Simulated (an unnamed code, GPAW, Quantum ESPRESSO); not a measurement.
# Monolayer T-HfS2: surface electronic structure, part 7 of 8

Aim: the bands that angle-resolved photoemission would see on monolayer T-HfS2, and the vacuum level.

unnamed code, Quantum ESPRESSO 7.5 and GPAW 26.7.0; DFT, PBE, plane-wave PAW, default files, scalar-relativistic (the session's first sound run).

So far. Step 4 (Bands by layer): The largest force component on a free atom is 0.084 eV/Å. The relaxation held a dispersion term that this run leaves out, so the two needn't agree; the term doesn't enter the levels.

### 10. GPAW, plane waves

This step: DFT, PBE, PAW datasets of GPAW, plane waves, scalar-relativistic (GPAW 26.7.0).

GPAW, with its own PAW datasets and plane waves, is a further check on the main run's cell.

Input file run.py:

```python
import json
import numpy as np
from ase import Atoms
from ase.parallel import paropen
from gpaw import GPAW, PW, FermiDirac, Mixer, MixerDif, setup_paths

atoms = Atoms(['S', 'Hf', 'S'],
              cell=[[3.639664, 0.0, 0.0], [-1.819832, 3.152042, 0.0], [0.0, 0.0, 17.858806]],
              scaled_positions=[[0.333333, 0.666667, 0.580897], [0.0, -0.0, 0.5], [0.666667, 0.333333, 0.419103]],
              pbc=(True, True, True))
params = dict(mode=PW(420),
              xc='PBE',
              kpts={'size': (12, 12, 1), 'gamma': True},
              occupations=FermiDirac(0.02),
              nbands=-8,
              maxiter=200,
              txt='gs.txt',
              mixer=Mixer(0.05, 8, 80))
atoms.calc = calc = GPAW(**params)
atoms.get_potential_energy()
ef = calc.get_fermi_level()
nk, ns = len(calc.get_ibz_k_points()), calc.get_number_of_spins()
out = dict(free=atoms.get_potential_energy(force_consistent=True), ef=ef, nel=calc.get_number_of_electrons(), cell=atoms.cell[:], frac=atoms.get_scaled_positions(wrap=False),
           eig=[[calc.get_eigenvalues(k, s) for k in range(nk)] for s in range(ns)], forces=atoms.get_forces(apply_constraint=False))
out['v'] = calc.get_electrostatic_potential().mean(axis=(0, 1))
out['site_potential'] = calc.get_atomic_electrostatic_potentials()
dos = calc.dos(shift_fermi_level=False)
e = ef + np.arange(-30, 12, 0.05)
out['e'], out['dos'] = e - ef, dos.raw_dos(e, width=0.12)
kpts = [[0.333333, 0.333333, 0.0], [0.316667, 0.316667, 0.0], [0.3, 0.3, 0.0], [0.283333, 0.283333, 0.0], ..., [0.35, 0.3, 0.0]]  # list cut here
bands = calc.fixed_density(kpts=kpts, symmetry='off', txt='bands.txt', convergence={'bands': -2})
out['band_e'] = [[bands.get_eigenvalues(k, s) for k in range(len(kpts))] for s in range(ns)]
bands.write('bands.gpw', mode='all')
with paropen('out.json', 'w') as f:
    json.dump(out, f, default=lambda a: a.tolist())
```

On the command line:

```bash
> OMP_NUM_THREADS=1 mpirun -n 4 gpaw python run.py > run.log
```

Numbers of over 12 decimals in the logs are rounded to 6 here.

Output:

```text
__  _  _
 | _ |_)|_||  |
 |__||  | ||/\| - 26.7.0

units:  Angstrom and eV
cores:  4
OpenMP: True

Versions:

Paths:

Git-hashes:

OMP_NUM_THREADS: 1

Environment variables:
  GPAW_CPUPY:          False
  GPAW_DEBUG:          False
  GPAW_MPI_BACKEND:    cgpaw
  GPAW_MPI_OPTIONS:    None
  GPAW_NO_C_EXTENSION: False
  GPAW_NO_GPU_MPI:     False
  GPAW_TRACE:          False
  GPAW_USE_GPUS:       False

Input parameters:
  mode=PW(ecut=420.0),
  kpts=MonkhorstPack(size=(12, 12, 1), gamma=True),
  maxiter=200,
  mixer=Pulay(name='pulay', nmaxold=8, beta=0.05, weight=80, sigma=0.015, g_ss=None),
  nbands=-8,
  occupations=Occupations(name='fermi-dirac', width=0.02, fixmagmom=False),
  xc=XC(name='PBE')

Diagonalizing LCAO Hamiltonian
Converting LCAO to pw mode

        S

       Hf
            S

Atoms  # Å, Bohr magnetons
|   | symbol |         x |        y |         z |    initial magnetic moments |
|---|--------|-----------|----------|-----------|-----------------------------|
| 0 |      S | -0.000002 | 2.101362 | 10.374127 | ( 0.0000,  0.0000,  0.0000) |
| 1 |     Hf |  0.000000 | 0.000000 |  8.929403 | ( 0.0000,  0.0000,  0.0000) |
| 2 |      S |  1.819834 | 1.050680 |  7.484679 | ( 0.0000,  0.0000,  0.0000) |

Unit cell  # Å
| periodic |         x |        y |         z |   lengths |     angles |
|----------|-----------|----------|-----------|-----------|------------|
|      yes |  3.639664 | 0.000000 |  0.000000 |  3.639664 |  90.000000 |
|      yes | -1.819832 | 3.152042 |  0.000000 |  3.639664 |  90.000000 |
|      yes |  0.000000 | 0.000000 | 17.858806 | 17.858806 | 119.999996 |

Number of symmetries: 2
Symmetry operations  # r_c * U_cc + t_c -> r_c
|   | kind |            matrix            |
|---|------|------------------------------|
| 0 |  E   |  1, 0, 0,  0, 1, 0,  0, 0, 1 |
| 1 |  i   | -1, 0, 0,  0,-1, 0,  0, 0,-1 |

BZ-sampling:
  Number of BZ points: 144
  Number of IBZ points: 74

  Monkhorst-Pack size: [12, 12, 1]
  Monkhorst-Pack shift: [0.041667, 0.041667, 0.0]

K-points  # in reciprocal-cell coordinates
|     |                                coordinates |     weight |
|-----|--------------------------------------------|------------|
|   0 | ( -0.00000000,  -0.00000000,   0.00000000) | 0.00694444 |
|   1 | ( -0.00000000,   0.08333333,   0.00000000) | 0.01388889 |
|   2 | ( -0.00000000,   0.16666667,   0.00000000) | 0.01388889 |
|   3 | ( -0.00000000,   0.25000000,   0.00000000) | 0.01388889 |
|   4 | ( -0.00000000,   0.33333333,   0.00000000) | 0.01388889 |
|   5 | ( -0.00000000,   0.41666667,   0.00000000) | 0.01388889 |
|   6 | ( -0.00000000,   0.50000000,   0.00000000) | 0.00694444 |
|   7 | (  0.08333333,  -0.41666667,   0.00000000) | 0.01388889 |
|   8 | (  0.08333333,  -0.33333333,   0.00000000) | 0.01388889 |
|   9 | (  0.08333333,  -0.25000000,   0.00000000) | 0.01388889 |
| ... |                                            |            |
|  73 | (  0.50000000,   0.50000000,   0.00000000) | 0.00694444 |

Plane wave coefficients: 4056
Cutoff: 420.0 eV

Spin-components: 1 (collinear spins)
Bands:           20
Projectors:      16
Spin-degeneracy: 2
Datatype:        complex128

  Storage: CPU
  Wave functions: 92_896_640 bytes (23_224_160 per core)
  Projectors: 106_831_136 bytes (26_707_784 per core)

Parallelization:
  kpt:    4
  domain: 1
  band:   1

Density:
  Valence electrons: 24.0
  Components: 1
  Grid points: [18 18 90]
  Charge: 0.0  # |e|

Potential:
  Grid points: [18 18 90]

species:
  S:
    name:    Sulfur
    Z:       16.0
    valence: 6
    core:    10
    charge:  0.0  # [|e|]
    file:    S.PBE.gz
    compensation charges:
      type: gauss
      rc: 0.24  # [Å]
      lmax: 2
    cutoffs:
      filter: 1.77  # [Å]
      core: 1.66  # [Å]
    projectors
    | kind |    occ | energy [eV] | rcut [Å] |
    |------|--------|-------------|----------|
    |   3s |  2.000 |     -17.254 |    0.974 |
    |   3p |  4.000 |      -7.008 |    0.979 |
    |    s |        |       9.957 |    0.974 |
    |    p |        |      20.203 |    0.979 |
    |    d |        |       0.000 |    0.900 |

    Using partial waves for S as LCAO basis

  Hf:
    name:    Hafnium
    Z:       72.0
    valence: 12
    core:    60
    charge:  0.0  # [|e|]
    file:    Hf.PBE.gz
    compensation charges:
      type: gauss
      rc: 0.41  # [Å]
      lmax: 2
    cutoffs:
      filter: 2.36  # [Å]
      core: 4.02  # [Å]
    projectors
    | kind |    occ | energy [eV] | rcut [Å] |
    |------|--------|-------------|----------|
    |   5s |  2.000 |     -66.831 |    1.397 |
    |   6s |  2.000 |      -5.097 |    1.397 |
    |   5p |  6.000 |     -35.599 |    1.307 |
    |   6p |  0.000 |      -1.401 |    1.307 |
    |   5d |  2.000 |      -2.699 |    1.334 |
    |    d |        |      24.513 |    1.334 |

    Using partial waves for Hf as LCAO basis

Reference energy: -431601.355070  # eV

eigensolver:
  PPCG
  Converge bands: occupied
  niter=2

density mixing:
  Pulay-Mixer
  Linear mixing parameters: 0.05
  Old densities: 8
  Fourier metric: weight=80, sigma=0.015

occupation numbers:
  Fermi-Dirac:
    width: 0.0200  # eV

poisson solver:
  ecut: 3360.0  # eV

xc functional:
  name: PBE with 2 nearest neighbor stencil

convergence criteria:
- Maximum [total energy] change in last 3 cyles: 0.0005 eV / valence electron
- Maximum integral of absolute [dens]ity change: 0.0001 electrons / valence electron
- Maximum integral of absolute [eigenst]ate change: 4e-08 eV^2 / valence electron
maximum number of iterations: 200

SCF iterations
|iter     |      energy | eigst |  dens |
|---------|-------------|-------|-------|
|iter:   1|  -21.252005 | -0.06 |       |
|iter:   2|  -21.065909 | -1.57 | -1.01 |
|iter:   3|  -20.459362 | -1.34 | -1.06 |
|iter:   4|  -20.426478 | -2.26 | -1.37 |
|iter:   5|  -20.415554 | -2.08 | -1.46 |
|iter:   6|  -20.457171 | -2.34 | -1.70 |
|iter:   7|  -20.423983 | -2.67 | -1.82 |
|iter:   8|  -20.423514 | -3.73 | -2.63 |
|iter:   9|  -20.423143c| -4.09 | -2.78 |
|iter:  10|  -20.423157c| -4.76 | -3.33 |
|iter:  11|  -20.423141c| -5.33 | -3.40 |
|iter:  12|  -20.423141c| -5.96 | -4.06c|
|iter:  13|  -20.423141c| -6.52 | -4.44c|
|iter:  14|  -20.423141c| -6.86 | -4.55c|
|iter:  15|  -20.423141c| -7.38 | -5.31c|
|iter:  16|  -20.423141c| -7.61c| -5.42c|

Converged in 16 steps
Energy contributions relative to reference atoms: (reference = -431601.355070)

Energy contributions:
  Kinetic:          20.211431
  Coulomb:         -22.939228
  Zero:             -0.321099
  External:          0.000000
  Xc:              -17.374245
  Entropy:          -0.000000
  Spinorbit:         0.000000
  ----------------------------
  Free energy:     -20.423141
  Extrapolated:    -20.423141

dipole moment: (-6.614772, -11.457123, -0.000071)  # |e|*Ang

Fermi level: -2.078
Eigenvalues  # (at kpt = [-0.000, -0.000, 0.000])
| band index |      eig [eV] | occ [0-2] |
|------------|---------------|-----------|
|          0 |       -64.466 |     2.000 |
|        ... |               |           |
|          4 |       -15.410 |     2.000 |
|          5 |       -14.022 |     2.000 |
|          6 |        -6.627 |     2.000 |
|          7 |        -5.214 |     2.000 |
|          8 |        -5.214 |     2.000 |
|          9 |        -3.472 |     2.000 |
|         10 |        -2.616 |     2.000 |
|         11 |        -2.616 |     2.000 |
|         12 |        -0.542 |     0.000 |
|         13 |        -0.542 |     0.000 |
|         14 |         0.211 |     0.000 |
|         15 |         2.728 |     0.000 |
|         16 |         3.115 |     0.000 |
|         17 |         3.115 |     0.000 |
|         18 |         3.420 |     0.000 |
|         19 |         3.935 |     0.000 |

Gap: 1.302 eV
Transition (v -> c):
  (s=0, k=0, n=11, [-0.00, -0.00, 0.00]) -> (s=0, k=73, n=12, [0.50, 0.50, 0.00])
Direct/indirect transitions are different
Direct gap: 2.074 eV
Transition at: (s=0, k=0, n=11, [-0.00, -0.00, 0.00])

Forces  # eV/Ang
|        x |        y |        z |
|----------|----------|----------|
|  0.00001 | -0.00001 |  0.10915 |  # S    0
|  0.00000 |  0.00000 |  0.00000 |  # Hf   1
| -0.00001 |  0.00001 | -0.10915 |  # S    2

```

This step gave:

| Property | Result |
| --- | --- |
| free energy | -20.42 eV |
| Fermi energy | -2.078 eV |
| gap on the k-mesh | 1.302 eV |
| ionisation potential, upper face | 6.402 eV |
| upper vacuum level less the lowest empty level (Kohn–Sham affinity) | 5.101 eV |
| ionisation potential, lower face | 6.402 eV |

A(k,E), total over k along the path and E. Zero: valence-band maximum.

Ten even steps from '_' (0.02 eV⁻¹) to '@' (3.22 eV⁻¹), each cell a mean:
```
__....::----==++++====::::::--==------..______________..____
__....::::--::......__________..........::::------::....____
====----::::----::..____________..::==++**++++==++******++++
======--::......----::......::--==++==::..__________..::--==
----==++++++++==------==========--..__________________::----
____......::--==++****######**==::....____________..--::..__
__________________......::::....::------::::::::::--..______
______________________________________....::::::..__________
______________________..::..________________________________
____________..::::::==****##++--::::..______________________
______..::------++##%%++====####**++++++--::::::....________
::::----::::--==----..........--::::::==++******##++==--::::
@@%%**++++++====--..............----....::::------++**##%%@@
::--==**##**++========++++++======**##**##############++--::
--==++----==++========------========================--====--
%%**====++****++++--::......::--==++++--::..........::--++%%
::------::..____..::::--------::......::--::..____..::----::
________________________________________..::--------::..____
____________________________________________________________
____________________________________________________________
____________________________________________________________
____________________________________________________________
```
Columns: k along the path (Å⁻¹) from 0 to 2.72; rows upwards: E (eV) from -7.16 to 5.25.

Peaks of A(k,E) at the labelled points: for each region the eleven nearest the zero at most, each over 6 % of that point's highest, and the highest may be left out; weight and spread sum the levels within three half widths or 0.3 eV, so near peaks share levels. Peaks of the spectral function, the first 40 of 48 rows:

```
point  weight on  E (eV)  A (1/eV)  weight near the peak  rms spread of levels (eV)
    K      total    -3.4     3.775                     3                       0.14
    K      total    -1.8     4.731                     3                      0.032
    K      total     2.8     1.789                     1                          0
    K      total    3.64     3.302                     2                          0
    K        top    -3.4     1.103                 0.889                      0.142
    K        top    -1.8      1.53                 0.976                      0.033
    K        top     2.8      0.23                 0.123                          0
    K        top    3.64     0.519                 0.314                          0
    K     middle    -3.4     0.725                 0.544                      0.132
    K     middle   -1.82     0.982                 0.611                      0.018
    K     middle     2.8      0.97                  0.55                          0
    K     middle    3.64     1.696                  1.03                          0
    Γ      total      -4     1.673                     1                          0
    Γ      total    -2.6     3.263                     2                          0
    Γ      total   -0.84     1.826                     1                          0
    Γ      total       0     3.331                     2                          0
    Γ      total    2.08     3.348                     2                          0
    Γ      total    2.82     1.854                     1                          0
    Γ        top      -4     0.443                 0.266                          0
    Γ        top    -2.6     0.723                 0.439                          0
    Γ        top   -0.84     0.537                 0.289                          0
    Γ        top       0     1.231                 0.751                          0
    Γ        top    2.08     0.396                 0.218                          0
    Γ        top    2.82     0.493                 0.285                          0
    Γ     middle      -4     0.641                 0.388                          0
    Γ     middle    -2.6     1.073                 0.661                          0
    Γ     middle   -0.86     0.357                 0.203                          0
    Γ     middle       0     0.233                  0.12                          0
    Γ     middle    2.08     1.678                 1.039                          0
    Γ     middle     2.8     0.365                 0.153                          0
    M      total   -4.68     1.647                     1                          0
    M      total   -2.98     1.924                     1                          0
    M      total   -2.32     3.092                     2                      0.068
    M      total   -1.16     2.649                     2                      0.103
    M      total     1.3      1.65                     1                          0
    M      total    4.14     3.154                     2                      0.033
    M        top   -4.68     0.453                 0.274                          0
    M        top   -2.98     0.647                 0.347                          0
    M        top   -2.32     0.895                 0.572                      0.068
    M        top   -1.14     0.871                 0.662                      0.103
```

From the valence-band maximum. Planar mean, electrostatic potential against z:

z (Å), planar mean, electrostatic potential (eV) and a bar from the least value:
```
      0.0        6.4 ##############################
      0.5        6.4 ##############################
      1.0        6.4 ##############################
      1.5        6.4 ##############################
      2.0        6.4 ##############################
      2.5        6.4 ##############################
      3.0        6.4 ##############################
      3.5        6.4 ##############################
      4.0        6.4 ##############################
      4.5        6.4 ##############################
      5.0        6.4 ##############################
      5.5        6.3 ##############################
      6.0        6.0 ##############################
      6.5        4.6 ############################
      7.0       -1.7 ###################
      7.5      -13.0 #####
      8.0       -6.2 ##############
      8.5      -10.5 ########
      9.0      -16.5 
      9.5       -7.9 ###########
     10.0       -7.9 ###########
     10.5      -11.4 #######
     11.0        1.0 #######################
     11.5        5.3 #############################
     12.0        6.2 ##############################
     12.5        6.4 ##############################
     13.0        6.4 ##############################
     13.5        6.4 ##############################
     14.0        6.4 ##############################
     14.5        6.4 ##############################
     15.0        6.4 ##############################
     15.5        6.4 ##############################
     16.0        6.4 ##############################
     16.5        6.4 ##############################
     17.0        6.4 ##############################
     17.5        6.4 ##############################
```

The DOS has structure finer than the step of the table below, so its rows give means over 0.5 eV, whole bins alone (the curve runs from -14.0 to 5.69 eV). Peaks (eV: height): -11.41: 8.41, -3.21: 5.46, -2.31: 6.88, -1.21: 3.97, -0.51: 3.21, 4.09: 5.04, 5.59: 4.11.

Table of DOS by E, zero at the valence-band maximum; means over each step:

E (eV), DOS (states/eV/cell) and a bar:
```
    -13.5       0.00 
    -13.0       0.09 
    -12.5       0.70 ####
    -12.0       1.29 #######
    -11.5       5.21 ##############################
    -11.0       0.72 ####
    -10.5       0.00 
    -10.0       0.00 
     -9.5       0.00 
     -9.0       0.00 
     -8.5       0.00 
     -8.0       0.00 
     -7.5       0.00 
     -7.0       0.00 
     -6.5       0.00 
     -6.0       0.00 
     -5.5       0.00 
     -5.0       0.04 
     -4.5       0.89 #####
     -4.0       1.75 ##########
     -3.5       2.93 #################
     -3.0       2.76 ################
     -2.5       4.54 ##########################
     -2.0       3.77 ######################
     -1.5       2.21 #############
     -1.0       2.89 #################
     -0.5       2.02 ############
      0.0       0.20 #
      0.5       0.00 
      1.0       0.06 
      1.5       1.08 ######
      2.0       1.72 ##########
      2.5       1.67 ##########
      3.0       1.46 ########
      3.5       2.09 ############
      4.0       3.54 ####################
      4.5       0.41 ##
      5.0       1.55 #########
```

(Continued in part 8 of 8.)

[Logs are printed without paths, hosts, clocks, repeated set-up lines and the standing remarks that a program may print on its own settings, such as how far it seeks lower states.]

[Hosts, paths, dates, database ids (printed as entryN), source tags and the programs' standing remarks are cut or masked in the printed files.]

[Maps of the electrostatic potential energy from the unnamed code leave out the sawtooth potential of an applied field or a dipole correction, so their vacuum need not be flat; work functions include it.]
